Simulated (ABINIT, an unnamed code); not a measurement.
# SiC (Moissanite 3C): elastic constants by linear response, part 2 of 3

How stiff is SiC (Moissanite 3C), and how do its ions respond?

ABINIT 10.8.3; DFT LDA, scalar-relativistic, plane waves, PseudoDojo norm-conserving pseudopotentials.

So far. Step 3 (Relaxation): The volume changes by -2.2 % in this run and stands -2.2 % from the first cell. The relaxed cell has a = 4.326 Å (conventional setting).

### 6. Linear response at Γ

The derivative of the wavefunctions by k comes first, since the response to a field is built on it; then the field and the displacements that symmetry doesn't supply are solved at q = 0. Strain perturbations add the elastic and piezoelectric tensors.

It reads the wavefunctions written in step 4.

Input file dfpt_gamma.abi:

```
ndtset 2

# common to the responses
getwfk_filepath "gso_WFK"
kptopt 2
nqpt 1
qpt 0.0 0.0 0.0
asr 0
chneut 0

# d/dk
rfelfd1 2
rfdir1 1 1 1
iscf1 -3
tolwfr1 1.0d-20

# displacements, field, strain
rfphon2 1
rfatpol2 1 2
rfdir2 1 1 1
rfelfd2 3
getddk2 1
rfstrs2 3
tolvrs2 1.0d-10
prtwf2 0

# basis, mesh and filling
ecut 46.0
ecutsm 3.0
ngkpt 12 12 12
nshiftk 1
shiftk 0.0 0.0 0.0
istwfk *1
occopt 1
nband 4
nstep 100
diemac 9.0
prtebands 0
prtgsr 0

# cell and atoms
acell 3*1.0 Angstrom
rprim 
    -2.162860716 0.0 2.162860716
    0.0 2.162860716 2.162860716
    -2.162860716 2.162860716 0.0
ntypat 2
znucl 14 6
natom 2
typat 1 2
xred 
    0.0 0.0 0.0
    0.25 0.25 0.25
pp_dirpath "./pseudo"
pseudos "Si.upf, C.upf"
```

The run is started by

```bash
$ OMP_NUM_THREADS=1 mpirun -n 4 abinit dfpt_gamma.abi > dfpt_gamma.log
```

Numbers of over 12 decimals in the logs are rounded to 6 here.

dfpt_gamma.abo, the main output file:

```text
[banners, grids, parts of the stress and lines that vanish by symmetry left out]
- input  file    -> dfpt_gamma.abi
- output file    -> dfpt_gamma.abo
- root for input  files -> dfpt_gammai
[...]
DATASET    1 : space group F-4 3 m (#216); Bravais cF (face-center cubic)
[...]
nfft =       46656          nkpt =         868
[...]
DATASET    2 : space group F-4 3 m (#216); Bravais cF (face-center cubic)
[...]
nfft =       46656          nkpt =         868
[...]
== DATASET  1 ==================================================================
[...]
cutoff_energies: {ecut:  46.0, pawecutdg:  -1.0, }
[...]
-  6.00000   4.00000  180309                  znucl, zion, pspdat
[...]
Perturbation : derivative vs k along direction   1
[...]
-ETOT  1  -13.937709877466     -1.394E+01 3.344E-01 0.000E+00
 ETOT  2  -13.982427529244     -4.472E-02 4.493E-03 0.000E+00
 ETOT  3  -13.982735531744     -3.080E-04 3.134E-05 0.000E+00
 ETOT  4  -13.982738327129     -2.795E-06 3.611E-07 0.000E+00
 ETOT  5  -13.982738355999     -2.887E-08 4.345E-09 0.000E+00
[...]
At SCF step   12   max residual=  9.99E-21 < tolwfr=  1.00E-20 =>converged.
[...]
Perturbation : derivative vs k along direction   2
[...]
-ETOT  1  -13.937719879326     -1.394E+01 3.344E-01 0.000E+00
[...]
At SCF step   12   max residual=  9.97E-21 < tolwfr=  1.00E-20 =>converged.
[...]
Perturbation : derivative vs k along direction   3
[...]
-ETOT  1  -13.937709876859     -1.394E+01 3.344E-01 0.000E+00
[...]
At SCF step   12   max residual=  9.99E-21 < tolwfr=  1.00E-20 =>converged.
[...]
1        1       1.9232308715    0.0000000000
     1        2      -0.9616154357   -0.0000000000
     1        3      -0.9616154358    0.0000000000
     2        1      -0.9616154357   -0.0000000000
     2        2       1.9232308715    0.0000000000
     2        3       0.9616154358    0.0000000000
     3        1      -0.9616154358    0.0000000000
     3        2       0.9616154358    0.0000000000
     3        3       1.9232308715    0.0000000000
[...]
== DATASET  2 ==================================================================
[...]
cutoff_energies: {ecut:  46.0, pawecutdg:  -1.0, }
[...]
Perturbation : displacement of atom   1   along direction   1
[...]
-ETOT  1   6.887884     -4.533E+01 4.328E-01 3.923E+02
[...]
At SCF step    8       vres2   =  9.23E-11 < tolvrs=  1.00E-10 =>converged.
[...]
Perturbation : displacement of atom   2   along direction   1
[...]
-ETOT  1   8.841039     -5.692E+02 1.614E+00 6.762E+03
[...]
At SCF step    9       vres2   =  8.18E-11 < tolvrs=  1.00E-10 =>converged.
[...]
Perturbation : homogeneous electric field along direction   1
[...]
-ETOT  1  -110.63526473671     -1.106E+02 5.224E+00 1.078E+04
[...]
At SCF step    9       vres2   =  5.69E-11 < tolvrs=  1.00E-10 =>converged.
[...]
-ETOT  1   2.315448     -6.508E+00 4.806E-01 1.574E+03
[...]
At SCF step    9       vres2   =  2.85E-11 < tolvrs=  1.00E-10 =>converged.
[...]
-ETOT  1   2.315557     -6.508E+00 4.806E-01 1.574E+03
[...]
-ETOT  1   2.315315     -6.508E+00 4.806E-01 1.574E+03
[...]
-ETOT  1   1.854752     -5.463E+00 1.011E-01 2.792E+03
[...]
-ETOT  1   1.854783     -5.463E+00 1.011E-01 2.792E+03
[...]
At SCF step    9       vres2   =  9.08E-13 < tolvrs=  1.00E-10 =>converged.
[...]
-ETOT  1   1.854765     -5.463E+00 1.011E-01 2.792E+03
[...]
ETOT  8   1.321065     -3.560E-12 8.880E-14 8.158E-10
 ETOT  9   1.321065     -4.103E-13 3.127E-15 8.766E-13
 At SCF step    9       vres2   =  8.77E-13 < tolvrs=  1.00E-10 =>converged.
[...]
Dielectric tensor, in cartesian coordinates,
[...]
1    4   1    4         6.8791730642        -0.0000000000
   1    4   2    4         0.0000000000        -0.0000000000
   1    4   3    4         0.0000000000        -0.0000000000
   2    4   1    4         0.0000000000        -0.0000000000
   2    4   2    4         6.8791730642        -0.0000000000
   2    4   3    4        -0.0000000000        -0.0000000000
   3    4   1    4         0.0000000000        -0.0000000000
   3    4   2    4        -0.0000000000        -0.0000000000
   3    4   3    4         6.8791730642        -0.0000000000
  Effective charges, in cartesian coordinates,
[...]
1    1   1    4         2.7218641823         0.0000000000
   2    1   1    4        -0.0000000000         0.0000000000
   3    1   1    4         0.0000000000         0.0000000000
   1    2   1    4        -2.7233860425         0.0000000000
   2    2   1    4        -0.0000000000         0.0000000000
[...]
Effective charges, in cartesian coordinates,
[...]
Rigid-atom elastic tensor , in cartesian coordinates,
[...]
Rigid-atom proper piezoelectric tensor, in cartesian coordinates,
[...]
2    4   2    6         0.0158214259         0.0000000000
   2    4   3    6         0.0000000000         0.0000000000
   3    4   1    5         0.0000000000         0.0000000000
   3    4   2    5         0.0000000000         0.0000000000
   3    4   3    5        -0.0000000000         0.0000000000
   3    4   1    6         0.0000000000         0.0000000000
   3    4   2    6         0.0000000000         0.0000000000
   3    4   3    6         0.0158214260         0.0000000000
  Phonon wavevector (reduced coordinates) :  0.00000  0.00000  0.00000
 Phonon energies in Hartree :
[...]
Phonon frequencies in cm-1    :
-  4.763032E-01  4.763032E-01  4.763035E-01  7.979800E+02  7.979800E+02
-  7.979800E+02
  Phonon at Gamma, with non-analyticity in the
[...]
Phonon energies in Hartree :
[...]
Phonon frequencies in cm-1    :
-  4.763032E-01  4.763032E-01  4.904322E-01  7.979800E+02  7.979800E+02
-  9.738037E+02
  Phonon at Gamma, with non-analyticity in the
[...]
Phonon energies in Hartree :
[...]
Phonon frequencies in cm-1    :
-  4.763032E-01  4.763035E-01  4.904319E-01  7.979800E+02  7.979800E+02
-  9.738037E+02
  Phonon at Gamma, with non-analyticity in the
[...]
Phonon energies in Hartree :
[...]
Phonon frequencies in cm-1    :
-  4.763032E-01  4.763035E-01  4.904319E-01  7.979800E+02  7.979800E+02
-  9.738037E+02
[...]
fcart2     0.0000000000E+00  0.0000000000E+00  0.0000000000E+00
           strten2     0.0000000000E+00  0.0000000000E+00  0.0000000000E+00
================================================================================
```

Hardware: 4 MPI ranks of Arm Neoverse V1, shared host.

Read from the output:

```yaml
miss_of_the_charge_sum_rule: 0.001522 e
largest_acoustic_frequency_at_the_zone_centre_before_the_sum_rule: 0.48 cm⁻¹
highest_optical_zone_centre_mode_no_lo_to_term: 798.0 cm⁻¹
lowest_optical_zone_centre_mode: 798.0 cm⁻¹
mean_high_frequency_dielectric_constant: 6.879
largest_born_charge_in_size_third_of_the_trace: 2.723 e
```

Born charge (rows field, columns displacement), before the sum rule (e), principal values of the symmetric part by kind of site:

| atom | atoms with these values | low | middle | high | mean |
| --- | --- | --- | --- | --- | --- |
| Si1 | 1 | 2.72 | 2.72 | 2.72 | 2.72 |
| C2 | 1 | -2.72 | -2.72 | -2.72 | -2.72 |

In full for C2:

```
-2.72  0.00  0.00
 0.00 -2.72  0.00
 0.00  0.00 -2.72
```

High-frequency dielectric tensor:

```
6.88 0.00 0.00
0.00 6.88 0.00
0.00 0.00 6.88
```

The acoustic modes at Γ come out as far as 0.5 cm⁻¹ from zero, where they should vanish, a small numerical error; the Born charges miss their sum rule by 0.0015 e, which is good.

### 7. Zone-centre analysis

anaddb reads the merged derivatives, imposes the acoustic sum rule and charge neutrality, and adds the LO-TO term along chosen directions. Relaxed-ion constants follow from the clamped ones, the internal strain and the force constants.

Input file anaddb.abi:

```
ddb_filepath "gamma_DDB"
output_file "anaddb.abo"
outdata_prefix "anaddb"
asr 1
chneut 1
enunit 2
eivec 1
nph1l 1
qph1l 0.0 0.0 0.0 1.0
dieflag 3
nph2l 3
qph2l 
    1.0 0.0 0.0 0.0
    0.0 0.0 1.0 0.0
    1.0 1.0 1.0 0.0
elaflag 3
instrflag 1
piezoflag 3
```

Input file mrgddb.in:

```
gamma_DDB
merged
2
dfpt_gammao_DS2_DDB
gso_DDB
```

The run is started by

```bash
$ mrgddb < mrgddb.in > mrgddb.log
$ OMP_NUM_THREADS=1 anaddb anaddb.abi > anaddb.log
```

anaddb.abo, the main output file:

```text
[banners, grids, parts of the stress and lines that vanish by symmetry left out]
-outvars_anaddb: echo values of input variables ----------------------

 Flags :
[...]
Dielectric Tensor and Effective Charges
[...]
Effective charge tensors after
[...]
Phonon wavevector (reduced coordinates) :  0.00000  0.00000  0.00000
 Phonon energies in Hartree :
[...]
Phonon energies in meV     :
-  0.000000E+00  0.000000E+00  0.000000E+00  9.893687E+01  9.893687E+01
-  9.893687E+01
 Phonon frequencies in cm-1    :
-  0.000000E+00  0.000000E+00  0.000000E+00  7.979797E+02  7.979797E+02
-  7.979797E+02
 Phonon frequencies in Thz     :
-  0.000000E+00  0.000000E+00  0.000000E+00  2.392283E+01  2.392283E+01
-  2.392283E+01
 Phonon energies in Kelvin  :
-  0.000000E+00  0.000000E+00  0.000000E+00  1.148115E+03  1.148115E+03
-  1.148115E+03
[...]
-  1  0.00000000E+00  0.00000000E+00 -3.69884976E-03
-     0.00000000E+00  0.00000000E+00  0.00000000E+00
-  2  0.00000000E+00  0.00000000E+00 -3.69885048E-03
-     0.00000000E+00  0.00000000E+00  0.00000000E+00
[...]
-  1  0.00000000E+00 -3.69884976E-03  0.00000000E+00
-     0.00000000E+00  0.00000000E+00  0.00000000E+00
-  2  0.00000000E+00 -3.69885048E-03  0.00000000E+00
-     0.00000000E+00  0.00000000E+00  0.00000000E+00
[...]
-  1  3.69884976E-03  0.00000000E+00  0.00000000E+00
-     0.00000000E+00  0.00000000E+00  0.00000000E+00
-  2  3.69885048E-03  0.00000000E+00  0.00000000E+00
-     0.00000000E+00  0.00000000E+00  0.00000000E+00
[...]
-  1  2.46503830E-07  3.27851322E-07  2.41888529E-03
-     0.00000000E+00  0.00000000E+00  0.00000000E+00
-  2 -5.76403461E-07 -7.66619475E-07 -5.65611436E-03
-     0.00000000E+00  0.00000000E+00  0.00000000E+00
[...]
-  1  2.93327356E-07 -2.41888528E-03  3.27821429E-07
-     0.00000000E+00  0.00000000E+00  0.00000000E+00
-  2 -6.85891588E-07  5.65611434E-03 -7.66549575E-07
-     0.00000000E+00  0.00000000E+00  0.00000000E+00
[...]
-  1  2.41888529E-03  2.93293944E-07 -2.46543583E-07
-     0.00000000E+00  0.00000000E+00  0.00000000E+00
-  2 -5.65611437E-03 -6.85813460E-07  5.76496416E-07
-     0.00000000E+00  0.00000000E+00  0.00000000E+00
[...]
-     1         -0.000000    -0.000000     0.000000     0.000000
-     2         -0.000000     0.000000     0.000000     0.000000
-     3         -0.000000    -0.000000     0.000000     0.000000
-     4          0.000364     0.000484     3.573878     3.573878
-     5          0.000433    -3.573878     0.000484     3.573878
-     6          3.573878     0.000433    -0.000364     3.573878
[...]
-   1     Real    0.0000E+00  0.0000E+00  0.0000E+00  0.0000E+00  0.0000E+00  0.0000E+00  0.0000E+00
[...]
-   2     Real    0.0000E+00  0.0000E+00  0.0000E+00  0.0000E+00  0.0000E+00  0.0000E+00  0.0000E+00
[...]
-   3     Real    0.0000E+00  0.0000E+00  0.0000E+00  0.0000E+00  0.0000E+00  0.0000E+00  0.0000E+00
[...]
-   4     Real    5.0197E-12  8.8794E-12  4.8335E-04  6.6762E-12  4.9257E-08  6.5512E-08  4.8335E-04
[...]
-   5     Real    7.1078E-12  4.8335E-04  8.8778E-12 -5.8614E-08  7.9436E-12 -6.5506E-08  4.8335E-04
[...]
-   6     Real    4.8335E-04  7.1062E-12  5.0213E-12  5.8607E-08 -4.9265E-08 -5.9735E-12  4.8335E-04
[...]
Phonon at Gamma, with non-analyticity in the
[...]
Phonon energies in Hartree :
[...]
Phonon energies in meV     :
-  0.000000E+00  0.000000E+00  0.000000E+00  9.893687E+01  9.893687E+01
-  1.207318E+02
 Phonon frequencies in cm-1    :
-  0.000000E+00  0.000000E+00  0.000000E+00  7.979797E+02  7.979797E+02
-  9.737676E+02
 Phonon frequencies in Thz     :
-  0.000000E+00  0.000000E+00  0.000000E+00  2.392283E+01  2.392283E+01
-  2.919282E+01
 Phonon energies in Kelvin  :
-  0.000000E+00  0.000000E+00  0.000000E+00  1.148115E+03  1.148115E+03
-  1.401034E+03
[...]
-  1  0.00000000E+00  0.00000000E+00 -3.69884976E-03
-     0.00000000E+00  0.00000000E+00  0.00000000E+00
-  2  0.00000000E+00  0.00000000E+00 -3.69885048E-03
-     0.00000000E+00  0.00000000E+00  0.00000000E+00
[...]
Phonon at Gamma, with non-analyticity in the
[...]
Phonon energies in Hartree :
[...]
Phonon energies in meV     :
-  0.000000E+00  0.000000E+00  0.000000E+00  9.893687E+01  9.893687E+01
-  1.207318E+02
 Phonon frequencies in cm-1    :
-  0.000000E+00  0.000000E+00  0.000000E+00  7.979797E+02  7.979797E+02
-  9.737676E+02
 Phonon frequencies in Thz     :
-  0.000000E+00  0.000000E+00  0.000000E+00  2.392283E+01  2.392283E+01
-  2.919282E+01
 Phonon energies in Kelvin  :
-  0.000000E+00  0.000000E+00  0.000000E+00  1.148115E+03  1.148115E+03
-  1.401034E+03
[...]
Phonon at Gamma, with non-analyticity in the
[...]
Phonon energies in Hartree :
[...]
Phonon energies in meV     :
-  0.000000E+00  0.000000E+00  0.000000E+00  9.893687E+01  9.893687E+01
-  1.207318E+02
 Phonon frequencies in cm-1    :
-  0.000000E+00  0.000000E+00  0.000000E+00  7.979797E+02  7.979797E+02
-  9.737676E+02
 Phonon frequencies in Thz     :
-  0.000000E+00  0.000000E+00  0.000000E+00  2.392283E+01  2.392283E+01
-  2.919282E+01
 Phonon energies in Kelvin  :
-  0.000000E+00  0.000000E+00  0.000000E+00  1.148115E+03  1.148115E+03
-  1.401034E+03
[...]
-  1  7.83665916E-06 -3.69878487E-03 -2.04634716E-05
-     0.00000000E+00  0.00000000E+00  0.00000000E+00
-  2  7.83674001E-06 -3.69878552E-03 -2.04633962E-05
-     0.00000000E+00  0.00000000E+00  0.00000000E+00
[...]
-  1  3.69883666E-03  7.80353084E-06  6.01641666E-06
-     0.00000000E+00  0.00000000E+00  0.00000000E+00
-  2  3.69883730E-03  7.80345301E-06  6.01633849E-06
-     0.00000000E+00  0.00000000E+00  0.00000000E+00
[...]
-  1  4.57985329E-04  1.43479524E-03 -1.89278057E-03
-     0.00000000E+00  0.00000000E+00  0.00000000E+00
-  2 -1.07091370E-03 -3.35500240E-03  4.42591610E-03
-     0.00000000E+00  0.00000000E+00  0.00000000E+00
[...]
-  1  1.92117679E-03 -1.35721532E-03 -5.63961463E-04
-     0.00000000E+00  0.00000000E+00  0.00000000E+00
-  2 -4.49231539E-03  3.17359616E-03  1.31871922E-03
-     0.00000000E+00  0.00000000E+00  0.00000000E+00
[...]
Direction                     Dielectric constant
[...]
Elastic Tensor (clamped ion) (unit:10^2GP):
[...]
Elastic Tensor (relaxed ion) (unit:10^2GP):
[...]
Calculation of the tensor related to piezoelectric effetc
[...]
Proper piezoelectric constants (clamped ion) (unit:c/m^2)
[...]
Proper piezoelectric constants (relaxed ion) (unit:c/m^2)
[...]
0.00000000     -0.04222482      0.00000000
     -0.00000000     -0.00000000     -0.04222482
-
```

Read from the output:

| Property | Result |
| --- | --- |
| mean static dielectric constant | 10.24 |
| highest mode moved by the LO-TO term | 973.8 cm⁻¹ |

No LO-TO term; unit eigenvectors of the mass-weighted matrix, from anaddb's displacements. The modes at Γ (shares of kinetic energy by element, %):

| mode | frequency (cm⁻¹) | symmetry | Si % | C % |
| --- | --- | --- | --- | --- |
| 1 | 0.0 | acoustic | 70 | 30 |
| 2 | 0.0 | acoustic | 70 | 30 |
| 3 | 0.0 | acoustic | 70 | 30 |
| 4 | 798.0 | T2 | 30 | 70 |
| 5 | 798.0 | T2 | 30 | 70 |
| 6 | 798.0 | T2 | 30 | 70 |

Displacements in mode 6 (798.0 cm⁻¹), the largest set to 1:
```
Si1  0.43  0.00  0.00
C2  -1.00  0.00  0.00
```

Trace of the oscillator strength, degenerate modes summed. Lines of the infrared spectrum (strongest = 100):

| position (cm⁻¹) | lines merged | IR intensity, relative |
| --- | --- | --- |
| 798 | 3 | 100 |

Static dielectric tensor (ions relaxed, fixed cell):

```
10.24  0.00  0.00
 0.00 10.24  0.00
 0.00  0.00 10.24
```

C, clamped ions (GPa):

```
403.4 140.7 140.7   0.0   0.0   0.0
140.7 403.4 140.7   0.0   0.0   0.0
140.7 140.7 403.4   0.0   0.0   0.0
  0.0   0.0   0.0 284.6   0.0   0.0
  0.0   0.0   0.0   0.0 284.6   0.0
  0.0   0.0   0.0   0.0   0.0 284.6
```

C, relaxed ions (GPa):

```
403.4 140.7 140.7   0.0   0.0   0.0
140.7 403.4 140.7   0.0   0.0   0.0
140.7 140.7 403.4   0.0   0.0   0.0
  0.0   0.0   0.0 254.5   0.0   0.0
  0.0   0.0   0.0   0.0 254.5   0.0
  0.0   0.0   0.0   0.0   0.0 254.5
```

Piezoelectric e, clamped ions (C/m²). Tensor:

| field along | xx | yy | zz | yz | xz | xy |
| --- | --- | --- | --- | --- | --- | --- |
| x | 0 | 0 | 0 | 0.9052 | 0 | 0 |
| y | 0 | 0 | 0 | 0 | 0.9052 | 0 |
| z | 0 | 0 | 0 | 0 | 0 | 0.9052 |

Piezoelectric e, relaxed ions (C/m²). Tensor:

| field along | xx | yy | zz | yz | xz | xy |
| --- | --- | --- | --- | --- | --- | --- |
| x | 0 | 0 | 0 | -0.0422 | 0 | 0 |
| y | 0 | 0 | 0 | 0 | -0.0422 | 0 |
| z | 0 | 0 | 0 | 0 | 0 | -0.0422 |

The rule moves no optical mode by more than 0.1 cm⁻¹.

[end of part 2 of 3]

[Host names and launcher messages were left out of these logs when they were recorded.]

[Logs are printed without paths, hosts, clocks, repeated set-up lines and the standing remarks that a program may print on its own settings, such as how far it seeks lower states.]

[Hosts, paths, dates, database ids (printed as entryN), source tags and the programs' standing remarks are cut or masked in the printed files.]
